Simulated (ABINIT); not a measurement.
# How the form of the self-energy moves the gap of PbI2 (P-3m1), part 2 of 2

Wanted: the gap of PbI2 (P-3m1) under several approximations, with cost.

ABINIT 10.8.3; PBE and many-body steps on it, plane waves. Known limits of the many-body steps: not at the basis limit; no spin-orbit coupling; coarse k mesh.

So far. Step 5 (G0W0, Hybertsen-Louie plasmon pole): Against G0W0 in ABINIT (3×3×2 mesh, 168 bands, screening to 122.5 eV, Godby-Needs plasmon pole), the gap moves by +0.081 eV. Step 6 (G0W0, von der Linden-Horsch plasmon pole): Against G0W0 in ABINIT (3×3×2 mesh, 168 bands, screening to 122.5 eV, Godby-Needs plasmon pole), the gap moves by +0.113 eV.

## (7) G0W0, Engel-Farid plasmon pole

Level of this step: G0W0 on PBE, plane waves, norm-conserving pseudopotentials (ABINIT).

The input, run.abi:

```
acell 3*1.0 Angstrom
rprim 
  4.554999999978 0.000000000005 0.000000000000
  -2.277499999993 3.944745714217 0.000000000000
  0.000000000000 0.000000000000 6.977000000000
ntypat 2
znucl 82 53
natom 3
typat 1 2 2
xred 
  0.000000000000 0.000000000000 0.000000000000
  0.333333333333 0.666666666667 0.265000000000
  0.666666666667 0.333333333333 0.735000000000
pp_dirpath "pseudos"
pseudos "Pb.upf, I.upf"
ecut 34
ngkpt 3 3 2
nshiftk 1
shiftk 0 0 0
kptopt 1
chksymbreak 0
istwfk *1
occopt 1
irdwfk 1
optdriver 4
nband 168
gwcalctyp 0
ecutsigx 34
symsigma 1
nkptgw 2
kptgw 
  0.0000000000 0.0000000000 0.5000000000
  0.0000000000 0.0000000000 0.0000000000
bdgw 
  34 39
  34 39
ecuteps 4.5
irdscr 1
ppmodel 4
indata_prefix "in"
outdata_prefix "out"
tmpdata_prefix "tmp"
```

Command:

```console
> OMP_NUM_THREADS=1 mpirun -n 4 abinit run.abi > log
```

Numbers of over 12 decimals in the logs are rounded to 6 here.

The program printed:

```text
.Version 10.8.3 of ABINIT. v10.8.2 released Aug 2026.

 Symmetries : space group P-3 m 1 (#164); Bravais hP (primitive hexag.)
[... echo of the input left out ...]
== DATASET  1 ==================================================================
-   mpi_nproc: 4, omp_nthreads: 1 (-1 if OMP is not activated)

--- !DatasetInfo
iteration_state: {dtset: 1, }
dimensions: {natom: 3, nkpt: 6, mband: 168, nsppol: 1, nspinor: 1, nspden: 1, mpw: 8051, }
cutoff_energies: {ecut:  34.0, pawecutdg:  -1.0, }
[...]
Band     E0 <VxcDFT>   SigX SigC(E0)      Z dSigC/dE  Sig(E)    E-E0       E
[...]
38   7.346 -11.220  -7.300  -3.260   0.818  -0.222 -10.680   0.541   7.887
       39   7.346 -11.220  -7.300  -3.260   0.818  -0.222 -10.680   0.541   7.887

== END DATASET(S) ==============================================================
================================================================================

 -outvars: echo values of variables after computation  --------
           etotal      0.0000000000E+00
            nband         168
             nkpt           6
          spgroup         164
 [... the other variables as echoed above ...]

 Calculation completed.
```

Elapsed: 15 s, on 4 MPI ranks of Arm Neoverse V1, shared host; peak memory 1.2 GiB; 59 s of CPU time.

This step gave:

| Item | Value |
| --- | --- |
| G0W0 gap on the points computed | 3.09 eV |
| starting gap on the mesh | 2.234 eV |
| k of the valence top | 0, 0, 0.5 |
| k of the conduction bottom | 0, 0, 0.5 |
| least direct G0W0 gap on the computed points | 3.09 eV |

Against G0W0 in ABINIT (3×3×2 mesh, 168 bands, screening to 122.5 eV, Godby-Needs plasmon pole), the gap moves by +0.067 eV.

## (8) One-shot Hartree-Fock

This step: one-shot Hartree-Fock on PBE, plane waves, norm-conserving pseudopotentials.

Edit run.abi of step 7 so:

```diff
@@ -25,4 +25,4 @@
 optdriver 4
-nband 168
-gwcalctyp 0
+nband 40
+gwcalctyp 5
 ecutsigx 34
@@ -36,5 +36,4 @@
   34 39
-ecuteps 4.5
-irdscr 1
-ppmodel 4
+ixc_sigma 40
+fftgw 31
 indata_prefix "in"
```

The program printed:

```text
.Version 10.8.3 of ABINIT. v10.8.2 released Aug 2026.

 Symmetries : space group P-3 m 1 (#164); Bravais hP (primitive hexag.)
[... echo of the input left out ...]
== DATASET  1 ==================================================================
-   mpi_nproc: 4, omp_nthreads: 1 (-1 if OMP is not activated)

--- !DatasetInfo
iteration_state: {dtset: 1, }
dimensions: {natom: 3, nkpt: 6, mband: 40, nsppol: 1, nspinor: 1, nspden: 1, mpw: 8051, }
cutoff_energies: {ecut:  34.0, pawecutdg:  -1.0, }
[...]
Band     E0 <VxcDFT>   SigX SigC(E0)      Z dSigC/dE  Sig(E)    E-E0       E
[...]
38   7.346 -11.220  -7.300   0.000   1.000   0.000  -7.300   3.920  11.267
       39   7.346 -11.220  -7.300   0.000   1.000   0.000  -7.300   3.920  11.267

== END DATASET(S) ==============================================================
================================================================================

 -outvars: echo values of variables after computation  --------
           etotal      0.0000000000E+00
            nband          40
             nkpt           6
          spgroup         164
 [... the other variables as echoed above ...]

 Calculation completed.
```

It took 5.5 s on 4 MPI ranks; peak memory 0.25 GiB; 21 s of CPU time.

Numbers from this step:

| Quantity | Value |
| --- | --- |
| quasiparticle gap on the points computed | 7.796 eV |
| starting gap on the mesh | 2.234 eV |
| k of the valence top | 0, 0, 0.5 |
| k of the conduction bottom | 0, 0, 0.5 |
| least direct quasiparticle gap on the computed points | 7.796 eV |

Against G0W0 in ABINIT (3×3×2 mesh, 168 bands, screening to 122.5 eV, Godby-Needs plasmon pole), the gap moves by +4.773 eV.

## (9) Screening, 3×3×2 mesh, 168 bands, screening to 122.5 eV

This step: RPA screening on PBE, plane waves, norm-conserving pseudopotentials.

Edit run.abi of step 8 so:

```diff
@@ -24,16 +24,11 @@
 irdwfk 1
-optdriver 4
-nband 40
-gwcalctyp 5
-ecutsigx 34
-symsigma 1
-nkptgw 2
-kptgw 
-  0.0000000000 0.0000000000 0.5000000000
-  0.0000000000 0.0000000000 0.0000000000
-bdgw 
-  34 39
-  34 39
-ixc_sigma 40
-fftgw 31
+optdriver 3
+nband 168
+ecuteps 4.5
+inclvkb 2
+awtr 1
+symchi 1
+gwcalctyp 1
+nfreqre 0
+nfreqim 16
 indata_prefix "in"
```

The program printed:

```text
.Version 10.8.3 of ABINIT. v10.8.2 released Aug 2026.

 Symmetries : space group P-3 m 1 (#164); Bravais hP (primitive hexag.)
[... echo of the input left out ...]
== DATASET  1 ==================================================================
-   mpi_nproc: 4, omp_nthreads: 1 (-1 if OMP is not activated)

--- !DatasetInfo
iteration_state: {dtset: 1, }
dimensions: {natom: 3, nkpt: 6, mband: 168, nsppol: 1, nspinor: 1, nspden: 1, mpw: 8051, }
cutoff_energies: {ecut:  34.0, pawecutdg:  -1.0, }
electrons: {nelect:   7.20000000E+01, charge:   0.00000000E+00, occopt:   1.00000000E+00, tsmear:   1.00000000E-02, }

 SCREENING: Calculation of the susceptibility and dielectric matrices

 Based on a program developped by R.W. Godby, V. Olevano, G. Onida, and L. Reining.
 Incorporated in ABINIT by V. Olevano, G.-M. Rignanese, and M. Torrent.
.Using double precision arithmetic ; gwpc =  8

[... cell and pseudopotentials left out ...]
--------------------------------------------------------------------------------

 ==== K-mesh for the wavefunctions ====
 Number of points in the irreducible wedge :     6
[... list of points left out ...]
 Together with 12 symmetry operations and time-reversal symmetry
 yields    18 points in the full Brillouin Zone.

 ==== Q-mesh for the screening function ====
 Number of points in the irreducible wedge :     6
[... list of points left out ...]
 Together with 12 symmetry operations and time-reversal symmetry
 yields    18 points in the full Brillouin Zone.

 setmesh: FFT mesh size selected  =    27x   27x   48
          total number of points  =        34992

 vcoul_init : cutoff-mode = AUXILIARY_FUNCTION
 q-points for optical limit:   1
     1)      0.000010    0.000020    0.000030

- screening: taking advantage of time-reversal symmetry
- Maximum band index for partially occupied states nbvw = 36
- Remaining bands to be divided among processors   nbcw = 132
- Number of bands treated by each node ~33

 Number of electrons calculated from density =   72.0000; Expected =   72.0000
 average of density, n =  0.085106
 r_s =    1.4103
 omega_plasma =   28.1407 [eV]

 calculating chi0 at frequencies [eV] :
  1    0.000000E+00    0.000000E+00
  2    0.000000E+00    5.107465E+03
  3    0.000000E+00    9.547064E+02
[...]
16    0.000000E+00    7.755887E-01
 17    0.000000E+00    1.449759E-01

--------------------------------------------------------------------------------
  q-point number  1        q = ( 0.000000, 0.000000, 0.000000) [r.l.u.]
--------------------------------------------------------------------------------
[... chi0 elements left out ...]
  [... further frequencies ...]

 No. of calculated frequencies >  15, stop printing
 For q-point:  0.000010 0.000020 0.000030
  dielectric constant =   6.0870
  dielectric constant without local fields =   7.5529

  Average fulfillment of the sum rule on Im[epsilon] for q-point    1 :     61.25  [%]
[... wings left out ...]
  q-point number  2        q = ( 0.333333, 0.000000, 0.000000) [r.l.u.]
--------------------------------------------------------------------------------
[... chi0 elements left out ...]
  [... further frequencies ...]

 No. of calculated frequencies >  15, stop printing
  Average fulfillment of the sum rule on Im[epsilon] for q-point    2 :     66.34  [%]

 [... 4 further q-points ...]
```

Run time: 6.1 min. Hardware: 4 MPI ranks; peak memory 1.7 GiB.

This step gave:

```
ε∞ with local fields, on this mesh, along the program's q direction : 6.087
the same without local fields                                       : 7.553
plasma frequency                                                    : 28.14 eV
plane waves in the screening matrix                                 : 391
```

## (10) G0W0, analytic continuation

This step: G0W0 on PBE, plane waves, norm-conserving pseudopotentials.

Edit run.abi of step 9 so:

```diff
@@ -24,11 +24,18 @@
 irdwfk 1
-optdriver 3
+optdriver 4
 nband 168
+gwcalctyp 1
+ecutsigx 34
+symsigma 1
+nkptgw 2
+kptgw 
+  0.0000000000 0.0000000000 0.5000000000
+  0.0000000000 0.0000000000 0.0000000000
+bdgw 
+  34 39
+  34 39
 ecuteps 4.5
-inclvkb 2
-awtr 1
-symchi 1
-gwcalctyp 1
-nfreqre 0
-nfreqim 16
+irdscr 1
+nomegasi 12
+omegasimax 25 eV
 indata_prefix "in"
```

The program printed:

```text
.Version 10.8.3 of ABINIT. v10.8.2 released Aug 2026.

 Symmetries : space group P-3 m 1 (#164); Bravais hP (primitive hexag.)
[... echo of the input left out ...]
== DATASET  1 ==================================================================
-   mpi_nproc: 4, omp_nthreads: 1 (-1 if OMP is not activated)

--- !DatasetInfo
iteration_state: {dtset: 1, }
dimensions: {natom: 3, nkpt: 6, mband: 168, nsppol: 1, nspinor: 1, nspden: 1, mpw: 8051, }
cutoff_energies: {ecut:  34.0, pawecutdg:  -1.0, }
[...]
Band     E0 <VxcDFT>   SigX SigC(E0)      Z dSigC/dE  Sig(E)    E-E0       E
[...]
39   2.264 -11.220  -7.300  -3.145   0.779  -0.283 -10.621   0.599   2.863
       39   0.000   0.000   0.000  -0.022  -0.018  -0.030  -0.034  -0.034  -0.034

== END DATASET(S) ==============================================================
================================================================================

 -outvars: echo values of variables after computation  --------
           etotal      0.0000000000E+00
            nband         168
             nkpt           6
          spgroup         164
 [... the other variables as echoed above ...]

 Calculation completed.
```

The job ended after 25 s (4 MPI ranks; peak memory 1.7 GiB; 95 s of CPU time).

Numbers from this step:

| Property | Result |
| --- | --- |
| G0W0 gap on the points computed | 3.032 eV |
| starting gap on the mesh | 2.234 eV |
| k of the valence top | 0, 0, 0.5 |
| k of the conduction bottom | 0, 0, 0.5 |
| least direct G0W0 gap on the computed points | 3.032 eV |

Against G0W0 in ABINIT (3×3×2 mesh, 168 bands, screening to 122.5 eV, Godby-Needs plasmon pole), the gap moves by +0.009 eV.

## (11) The runs together

Times are wall times on 4 MPI ranks of Arm Neoverse V1, shared host. The host was busy with other work, so they are no guide to cost. A run's time includes the screening step that it read.

```
                                     run   mesh  bands  screening cutoff (eV)  DFT gap (eV)  gap on the mesh (eV)  direct (eV)  ε∞ used     time
          G0W0, Godby-Needs plasmon pole  3×3×2    168                  122.5         2.234                 3.023        3.023     6.09  2.6 min
      G0W0, Hybertsen-Louie plasmon pole  3×3×2    168                  122.5         2.234                 3.104        3.104     6.09  2.6 min
G0W0, von der Linden-Horsch plasmon pole  3×3×2    168                  122.5         2.234                 3.136        3.136     6.09  2.4 min
          G0W0, Engel-Farid plasmon pole  3×3×2    168                  122.5         2.234                 3.090        3.090     6.09  2.3 min
                   one-shot Hartree-Fock  3×3×2      -                      -         2.234                 7.796        7.796        -    5.5 s
             G0W0, analytic continuation  3×3×2    168                  122.5         2.234                 3.032        3.032     6.09  6.5 min
```

## (12) What came out

| Quantity | Value |
| --- | --- |
| G0W0, Godby-Needs plasmon pole | 3.023 eV |
| G0W0, Hybertsen-Louie plasmon pole | 3.104 eV |
| G0W0, von der Linden-Horsch plasmon pole | 3.136 eV |
| G0W0, Engel-Farid plasmon pole | 3.090 eV |
| one-shot Hartree-Fock | 7.796 eV |
| G0W0, analytic continuation | 3.032 eV |
| known limits | not at the basis limit; no spin-orbit coupling; coarse k mesh |

What this shows: G0W0, Hybertsen-Louie plasmon pole: +0.081 eV against G0W0, Godby-Needs plasmon pole. G0W0, von der Linden-Horsch plasmon pole: +0.113 eV against G0W0, Godby-Needs plasmon pole. G0W0, Engel-Farid plasmon pole: +0.067 eV against G0W0, Godby-Needs plasmon pole. One-shot Hartree-Fock: +4.773 eV against G0W0, Godby-Needs plasmon pole. G0W0, analytic continuation: +0.009 eV against G0W0, Godby-Needs plasmon pole. Bare exchange alone opens the gap to 7.80 eV; against G0W0, correlation takes back 4.77 eV. Bands and cutoff are finite, so the gap is not at the basis limit. The miss can reach some tenths of an eV and take either sign; the mesh is an error of its own. In the G0W0 runs levels were corrected at 2 k points alone, so a gap called «on the mesh» is the least over those, and an edge elsewhere would be missed. The 3×3×2 mesh is coarse for this cell, which bears on the long-range parts of exchange and screening. Where an edge is built on 6p states of lead, bismuth or thallium, scalar-relativistic gaps usually stand too wide, by a few tenths to over one eV. The many-body steps are scalar-relativistic: spin-orbit coupling is not in them.

[Paths, hosts, dates, memory and timing lines, banners, echoed tables and standing remarks are left out of the program output.]

[Logs are printed without paths, hosts, clocks, repeated set-up lines and the standing remarks that a program may print on its own settings, such as how far it seeks lower states.]

[Runs of the session that timed out or met a known fault of the program may be left out.]

[Hosts, paths, dates, database ids (printed as entryN), source tags and the programs' standing remarks are cut or masked in the printed files.]

[G0W0 gaps are taken among the corrected bands and points alone; a level outside them can change the order at an edge.]

[Where the unnamed code stands beside ABINIT at settings called matched, ABINIT's density can come from a denser mesh and the files from another edition; pairs whose starting gaps differed by over 0.03 eV were left out, so agreement reads better than it is.]
